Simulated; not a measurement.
**The self-interstitial Cu_i (6-fold void) in CuRhO2 (R-3m) at charge 0**

Wanted: the geometry of Cu_i (6-fold void) at charge 0 in CuRhO2 (R-3m), and the states that it brings. We take a cell of 24 host atoms with 1 Cu put in.

Method: plane-wave PAW DFT, PBEsol; relaxation and single points of a defect supercell.

This is a report of a sequence of runs, with most program output left out.

## Step 1: Set-up

The cell holds 25 atoms: 7 Cu, 6 Rh and 12 O. Cell: a = 6.143 Å, b = 9.215 Å, c = 5.911 Å, α = 74.9°, β = 74.9°, γ = 60.0°. It derives from CuRhO2 (space group R-3m). Nearest the centre at fractional (0.860, 0.573, 0.839): Cu25 at 0.00 Å, Cu5 at 1.99 Å, Cu21 at 1.99 Å, Cu9 at 1.99 Å, O7 at 2.00 Å, O23 at 2.00 Å, O11 at 2.00 Å, Rh18 at 2.61 Å.

The host's dielectric constants go in as inputs: (12.56, 12.56, 11.17) for the electrons alone, (14.32, 14.32, 11.77) with the ions, computed on the host (DFPT, PBEsol).

The cell's shortest repeat is 5.9 Å.

Spin is on, and the cell's moment is fixed at 1 μB.

## Step 2: Relaxation, PBEsol

Each atom starts 0.05 Å or so off its site in a random direction. Forces are taken at one point at (¼, ¼, ¼). The electron count is odd, so at least one spin is unpaired; this run locks the moment at 1 μB.

q0_M1.relax/input.yaml

```yaml
crystal:
  lattice:
    - [-3.07171626, 5.32036864, 0.0]
    - [-9.21514879, 0.0, 0.0]
    - [-1.53585813, 0.88672811, 5.63838604]
  atoms:
    - { symbol: Cu, position: [0.0, 0.0, 0.0] }
    - { symbol: Rh, position: [0.25, 0.16666667, 0.5] }
    - { symbol: O, position: [0.0538223, 0.03588153, 0.67706623] }
    - { symbol: O, position: [0.4461777, 0.2974518, 0.32293377] }
    - { symbol: Cu, position: [0.0, 0.33333333, 0.0] }
    - { symbol: Rh, position: [0.25, 0.5, 0.5] }
    - { symbol: O, position: [0.0538223, 0.36921486, 0.67706623] }
    - { symbol: O, position: [0.4461777, 0.63078514, 0.32293377] }
    - { symbol: Cu, position: [0.0, 0.66666667, 0.0] }
    - { symbol: Rh, position: [0.25, 0.83333333, 0.5] }
    - { symbol: O, position: [0.0538223, 0.7025482, 0.67706623] }
    - { symbol: O, position: [0.4461777, 0.96411847, 0.32293377] }
    - { symbol: Cu, position: [0.5, 0.0, 0.0] }
    - { symbol: Rh, position: [0.75, 0.16666667, 0.5] }
    - { symbol: O, position: [0.5538223, 0.03588153, 0.67706623] }
    - { symbol: O, position: [0.9461777, 0.2974518, 0.32293377] }
    - { symbol: Cu, position: [0.5, 0.33333333, 0.0] }
    - { symbol: Rh, position: [0.75, 0.5, 0.5] }
    - { symbol: O, position: [0.5538223, 0.36921486, 0.67706623] }
    - { symbol: O, position: [0.9461777, 0.63078514, 0.32293377] }
    - { symbol: Cu, position: [0.5, 0.66666667, 0.0] }
    - { symbol: Rh, position: [0.75, 0.83333333, 0.5] }
    - { symbol: O, position: [0.5538223, 0.7025482, 0.67706623] }
    - { symbol: O, position: [0.9461777, 0.96411847, 0.32293377] }
    - { symbol: Cu, position: [0.860123, 0.573415, 0.839261] }
  host:
    repeats: [2, 3, 1]
    atoms:
      - { symbol: Cu, position: [0.0, 0.0, 0.0] }
      - { symbol: Rh, position: [0.5, 0.5, 0.5] }
      - { symbol: O, position: [0.10764459, 0.10764459, 0.67706623] }
      - { symbol: O, position: [0.89235541, 0.89235541, 0.32293377] }
basis:
  ecutwfc: 420
  xc_grid: 2
hamiltonian:
  xc: pbesol
  pseudopotentials: { kind: paw, paw: { folder: soft_1 }, xc_functional: pbe }
kpoints:
  mp_grid: { grid: [1, 1, 1], shift: [0.25, 0.25, 0.25] }
magnetization:
  spin_polarized: true
  initial_magnetization: 1
  spin_locking: { lock_magnetization: hard }
scf:
  occupations: { method: fixed }
  max_iter: 100
output:
  forces: true
  charged_corrections:
    epsilon: [12.56, 12.56, 11.17]
    static_epsilon: [14.32, 14.32, 11.77]
    defect_position: [0.860123, 0.573415, 0.839261]
relax:
  f_tol: 0.01
  max_steps: 80
  random_displacement: { amplitude: 0.05, seed: 5417 }
checkpoint:
  write: "../q0_M1.relax.run"
  compress: false
  write_wavefunctions: true
  write_every: 100000
```

Run with:

```sh
$ dft run input.yaml --threads 8 --pin off --max-ram 15073MiB --backend cpu --events-out ev --progress --plain --runs-dir out
```

The job ended after 33 s (8 threads of AMD EPYC 9B45 (Zen 5), shared host; peak memory 1 GiB).

Step by step:

```
step  energy less that of the first step (eV)  largest force component (eV/Å)
   1                                   0.0000                          5.8670
   2                                  -2.6168                          2.2512
   3                                  -3.3793                          0.5907
   4                                  -3.4320                          0.1870
   5                                  -3.4420                          0.3414
   6                                  -3.4759                          0.1147
   7                                  -3.5044                          0.2192
   8                                  -3.5138                          0.2955
   9                                  -3.5510                          0.0865
  10                                  -3.5433                          0.1625
  11                                  -3.5564                          0.0389
  12                                  -3.5564                          0.0469
  13                                  -3.5571                          0.0298
  14                                  -3.5575                          0.0125
  15                                  -3.5576                          0.0034
```

Relaxation step 10 was tried and not accepted.

The atoms that moved most (Å, from the sites as typed, ahead of the random displacement, the mean shift of all atoms taken out):

| atom | dx | dy | dz | length |
| --- | --- | --- | --- | --- |
| Cu25 | 0.850 | -0.386 | 0.455 | 1.039 |
| Cu5 | 0.121 | 0.741 | 0.105 | 0.758 |
| Cu21 | -0.219 | -0.551 | -0.047 | 0.595 |
| O7 | -0.028 | 0.220 | 0.102 | 0.244 |
| O8 | -0.061 | -0.158 | -0.084 | 0.189 |
| O23 | -0.062 | -0.068 | -0.047 | 0.103 |
| Cu13 | 0.017 | 0.086 | -0.031 | 0.093 |
| O16 | -0.030 | 0.076 | 0.031 | 0.087 |

The relaxed structure:

```xyz
25
Lattice="-3.0717 5.3204 0.0000 -9.2151 0.0000 0.0000 -1.5359 0.8867 5.6384" Properties=species:S:1:pos:R:3 pbc="T T T"
Cu   -0.0587   -0.0246   -0.0249
Rh   -3.1061    1.8275    2.8136
O    -1.6083    0.9004    3.8047
O    -4.6582    2.6994    1.7902
Cu   -2.9514    0.7448    0.0971
Rh   -6.1795    1.7804    2.7826
O    -4.6370    1.1102    3.9118
O    -7.7410    2.5060    1.7288
Cu   -6.1576   -0.0164   -0.0363
Rh   -9.2549    1.7342    2.7764
O    -7.7042    0.8663    3.7817
O   -10.7480    2.6655    1.7758
Cu   -1.5203    2.7495   -0.0387
Rh   -4.6597    4.4605    2.7973
O    -3.0951    3.6134    3.7839
O    -6.1742    5.3997    1.8441
Cu   -4.6603    2.6949   -0.0380
Rh   -7.7090    4.4193    2.7393
O    -6.1959    3.5482    3.7712
O    -9.2229    5.3258    1.7833
Cu   -7.8997    2.1130   -0.0551
Rh  -10.7726    4.4297    2.7680
O    -9.2782    3.4829    3.7624
O   -12.3278    5.2865    1.7866
Cu   -8.3665    4.9376    5.1795
```

The largest force component ends at 0.0034 eV/Å, within the tolerance of 0.01 eV/Å. The energy fell by 3.56 eV, counted from the randomly displaced start.

Neighbours of Cu25 at the end:

```
atom  distance (Å)
  O7         2.066
 O23         2.226
 Cu5         2.240
Cu21         2.250
Rh18         2.580
Cu17         2.594
 Cu9         2.739
 O16         2.748
```

## Step 3: Levels and charges at this geometry

Defect states can disperse in a cell of this size, so the energy is taken again at a 2×2×2 shifted mesh, on the relaxed structure. This run also reports how far each state near the gap is spread, and the spin density at the nuclei.

The sampling is now a 2×2×2 shifted mesh.

q0_M1.point/input.yaml

```yaml
crystal:
  checkpoint: "../q0_M1.relax.run"
  host: checkpoint
basis:
  ecutwfc: 420
  xc_grid: 2
hamiltonian:
  xc: pbesol
  pseudopotentials: { kind: paw, paw: { folder: soft_1 }, xc_functional: pbe }
kpoints:
  mp_grid: { grid: [2, 2, 2], shift: [0.5, 0.5, 0.5] }
magnetization:
  spin_polarized: true
  initial_magnetization: 1
  spin_locking: { lock_magnetization: hard }
scf:
  occupations: { method: fermi_dirac, width: 0.01 }
  max_iter: 100
output:
  forces: true
  eigenvalues: true
  charged_corrections:
    epsilon: [12.56, 12.56, 11.17]
    static_epsilon: [14.32, 14.32, 11.77]
    defect_position: [0.860123, 0.573415, 0.839261]
  eigenstates: { localisation: true }
  populations: true
  efg: {}
checkpoint:
  read: "../q0_M1.relax.run"
  write: "../q0_M1.point.run"
  compress: false
  write_wavefunctions: false
  write_every: 100000
```

The job ended after 6.5 s (8 threads; peak memory 2.1 GiB; 45 s of CPU time).

Under PBEsol at a 2×2×2 shifted mesh the largest force component on this structure is 0.14 eV/Å, so it isn't at rest in these settings.

States next to the filling edge at the first k-point, on the run's own zero (eigenstates.tsv). The participation number counts the atoms that a state is spread over, of 25; bands count from 0.

```csv
spin,band,energy (eV),occupation,participation,largest share on,share
down,147,13.046,1.00,10.5,Rh18,0.20
down,148,13.101,1.00,11.3,Rh2,0.18
down,149,13.153,1.00,6.9,Rh18,0.34
down,150,13.232,1.00,12.1,Rh14,0.14
down,151,13.368,1.00,6.1,Rh18,0.36
down,152,13.473,1.00,14.0,Cu25,0.12
down,153,14.262,0.00,15.2,Rh18,0.17
down,154,14.639,0.00,17.0,Rh18,0.14
down,155,14.845,0.00,20.5,Rh22,0.08
down,156,15.133,0.00,15.3,Rh18,0.14
down,157,15.368,0.00,21.6,Rh22,0.08
up,148,13.055,1.00,12.4,Rh2,0.16
up,149,13.075,1.00,10.2,Rh18,0.24
up,150,13.194,1.00,12.5,Rh14,0.14
up,151,13.287,1.00,9.0,Rh18,0.26
up,152,13.426,1.00,14.7,Cu25,0.13
up,153,14.043,1.00,8.8,Rh18,0.29
up,154,14.518,0.00,17.1,Rh18,0.15
up,155,14.765,0.00,18.9,Rh2,0.09
up,156,15.014,0.00,13.5,Rh6,0.19
up,157,15.318,0.00,22.2,Rh14,0.07
up,158,15.425,0.00,13.6,Rh22,0.14
```

Under PBEsol at the first k-point of a 2×2×2 shifted mesh, the highest filled state is spin up, spread over 9 of 25 atoms, and the lowest empty one, 0.22 eV above it, is spin down, spread over 15 of 25 atoms.

Valence electrons by atom (Löwdin), nearest atoms first, with the excess over far atoms of the same element, which can also hold differences between inequivalent host sites (the log counts sites from 0):

| atom | distance from the centre (Å) | electrons | excess |
| --- | --- | --- | --- |
| Cu25 | 1.03 | 18.532 | 0.110 |
| Cu9 | 1.98 | 18.422 | 0.000 |
| O11 | 2.02 | 6.688 | 0.002 |
| O7 | 2.04 | 6.746 | 0.061 |
| O23 | 2.08 | 6.714 | 0.029 |
| Cu21 | 2.48 | 18.410 | -0.012 |
| Cu5 | 2.53 | 18.422 | 0.000 |
| Rh6 | 2.64 | 16.028 | -0.009 |

The largest moments in the atoms' spheres: Rh18 0.31, O8 0.05, Rh6 0.04, O7 0.03, Rh14 0.03, Rh22 0.03 μB.

Isotropic hyperfine couplings from the contact spin densities (Fermi contact term with core polarisation, no dipolar part), the largest:

```
atom  isotope  distance from the centre (Å)  contact spin density (e/Å³)  A (MHz)
Cu25     63Cu                          1.03                         1.62    284.1
 Cu5     63Cu                          2.53                         1.21    212.5
Cu21     63Cu                          2.48                         1.18    207.2
  O7      17O                          2.04                         1.58   -141.7
  O8      17O                          3.27                         1.46   -131.3
 O16      17O                          3.28                        0.424    -38.1
 O23      17O                          2.08                        0.423    -38.0
 O24      17O                          4.29                        0.265    -23.8
 O19      17O                          3.63                        0.228    -20.5
 O20      17O                          2.95                        0.227    -20.4
```

## Step 4: Single point

The energy is taken again at a 2×2×2 shifted mesh, on the same structure.

q0_M1.s0/input.yaml, as its differences from q0_M1.point/input.yaml of step 3:

```diff
@@ -25,8 +25,5 @@
     defect_position: [0.860123, 0.573415, 0.839261]
-  eigenstates: { localisation: true }
-  populations: true
-  efg: {}
+accuracy: low
 checkpoint:
-  read: "../q0_M1.relax.run"
-  write: "../q0_M1.point.run"
+  write: "../q0_M1.s0.run"
   compress: false
```

Wall time 11 s (8 threads); peak memory 2.1 GiB; 53 s of CPU time.

Under PBEsol at a 2×2×2 shifted mesh the largest force component on this structure is 0.14 eV/Å, so it isn't at rest in these settings. Filled and empty levels lie 0.05 eV apart.

The largest moments in the atoms' spheres: Rh18 0.31, O8 0.05, Rh6 0.04, O7 0.03, Rh14 0.03, Rh22 0.03 μB.

## Step 5: Single point on the relaxed structure

q0_M1.s1/input.yaml, as its differences from q0_M1.s0/input.yaml of step 4:

```diff
@@ -5,3 +5,3 @@
   ecutwfc: 420
-  xc_grid: 2
+  xc_grid: 3
 hamiltonian:
@@ -25,5 +25,4 @@
     defect_position: [0.860123, 0.573415, 0.839261]
-accuracy: low
 checkpoint:
-  write: "../q0_M1.s0.run"
+  write: "../q0_M1.s1.run"
   compress: false
```

Wall time 12 s (8 threads); peak memory 2.2 GiB.

Under PBEsol at a 2×2×2 shifted mesh the largest force component on this structure is 0.14 eV/Å, so it isn't at rest in these settings. Filled and empty levels lie 0.05 eV apart.

The largest moments in the atoms' spheres: Rh18 0.31, O8 0.05, Rh6 0.04, O7 0.03, Rh14 0.03, Rh22 0.03 μB.

## Step 6: Single point

q0_M1.s4/input.yaml, as its differences from q0_M1.s1/input.yaml of step 5:

```diff
@@ -5,3 +5,3 @@
   ecutwfc: 420
-  xc_grid: 3
+  xc_grid: 2
 hamiltonian:
@@ -18,2 +18,3 @@
   max_iter: 100
+  convergence: { dr2_threshold: 0.01 }
 output:
@@ -26,3 +27,3 @@
 checkpoint:
-  write: "../q0_M1.s1.run"
+  write: "../q0_M1.s4.run"
   compress: false
```

Elapsed: 5.3 s, on 8 threads; peak memory 2.1 GiB.

Under PBEsol at a 2×2×2 shifted mesh the largest force component on this structure is 0.14 eV/Å, so it isn't at rest in these settings. Filled and empty levels lie 0.06 eV apart.

The largest moments in the atoms' spheres: Rh18 0.31, O8 0.05, Rh6 0.04, O7 0.03, Rh14 0.03, Rh22 0.03 μB.

## Step 7: Single point

q0_M1.s5/input.yaml, as its differences from q0_M1.s4/input.yaml of step 6:

```diff
@@ -18,3 +18,3 @@
   max_iter: 100
-  convergence: { dr2_threshold: 0.01 }
+  convergence: { dr2_threshold: 0.001 }
 output:
@@ -27,3 +27,3 @@
 checkpoint:
-  write: "../q0_M1.s4.run"
+  write: "../q0_M1.s5.run"
   compress: false
```

It took 5.6 s on 8 threads; peak memory 2.1 GiB.

Under PBEsol at a 2×2×2 shifted mesh the largest force component on this structure is 0.14 eV/Å, so it isn't at rest in these settings. Filled and empty levels lie 0.06 eV apart.

The largest moments in the atoms' spheres: Rh18 0.31, O8 0.05, Rh6 0.04, O7 0.03, Rh14 0.03, Rh22 0.03 μB.

## Step 8: A series in density cutoff ratio

q0_M1.s2/input.yaml, as its differences from q0_M1.s5/input.yaml of step 7:

```diff
@@ -6,2 +6,3 @@
   xc_grid: 2
+  ecutrho_ratio: 6
 hamiltonian:
@@ -18,3 +19,2 @@
   max_iter: 100
-  convergence: { dr2_threshold: 0.001 }
 output:
@@ -27,3 +27,3 @@
 checkpoint:
-  write: "../q0_M1.s5.run"
+  write: "../q0_M1.s2.run"
   compress: false
```

Single points on the same structure, on AMD EPYC 9B45 (Zen 5), shared host:

```csv
setting,threads,energy less the last (eV),largest force (eV/Å),SCF cycles,time,peak memory (GiB)
6,8,-0.0002,0.143,22,8.9 s,2.3
9,8,0.0000,0.143,22,7.7 s,2.4
```

From the caveats of place-levels on the PBEsol run of this state at a 2×2×2 shifted mesh, each cut to its opening words:

- charge 0 (1 μB): its alignment with the host at atomic sites is doubtful: the mean over the far sites moves by +0.0619 eV from their farther parts to their nearer, more than [...]

## Step 9: What came out

```json
{
  "charge": "0",
  "total moment": "1.00 μB, locked in the input",
  "energy gained in the first finished relaxation of this state as set up": "3.56 eV, from the start as set up",
  "largest displacement from the places given at the start": "1.04 Å",
  "neighbours of Cu25": "O 2.07, O 2.23, Cu 2.24, Cu 2.25, Rh 2.58, Cu 2.59 Å",
  "highest filled state at the first k-point": "spin up, spread over 9 of 25 atoms",
  "lowest empty state at the first k-point": "0.22 eV above it, spin down, spread over 15 of 25 atoms",
  "largest moment in an atom's sphere": "0.31 μB on Rh18",
  "largest contact hyperfine coupling": "284 MHz (63Cu, Cu25)"
}
```

In words: At charge 0 the cell relaxes by 3.56 eV from its start (a figure that depends in part on that start) in its first finished relaxation; after the last one (PBEsol) atoms stand up to 1.04 Å from the places given at the start; at the first k-point the highest filled state is spread over 9 of 25 atoms and the lowest empty one lies 0.22 eV above it. place-levels (PBEsol) holds charge 0 at 1 μB, and puts (+1/0) at 0.78 eV (no change of the lowest state) and (0/−1) at 0.74 eV (with band filling) (no change of the lowest state) above the valence top, with a gap of 0.65 eV. The energy fell by 3.558 eV from the randomly displaced start; against the sites as typed, Cu25 ends farthest off, by 1.04 Å, once the mean shift is taken out. Cu25 ends 1.03 Å from where it was put, so the defect's name tells the start alone. Under PBEsol at a 2×2×2 shifted mesh the largest force component on this structure is 0.14 eV/Å, so it isn't at rest in these settings. Limits: the images are only 5.9 Å apart; PBEsol makes the gap too small and tends to spread out bound carriers; spin–orbit coupling, which can matter with heavy atoms, is left out; force components of up to 0.14 eV/Å remain in a run at the final settings.

[Logs are printed without paths, hosts, clocks, repeated set-up lines and the standing remarks that a program may print on its own settings, such as how far it seeks lower states.]

[Hosts, paths, dates, database ids (printed as entryN), source tags and the programs' standing remarks are cut or masked in the printed files.]

[A defect's name tells the site on which it was built; relaxed atoms can leave that site.]

[For some hosts the program warned that the k-mesh of the response run may be too coarse for force constants and the static dielectric constant; such warnings are not shown here.]
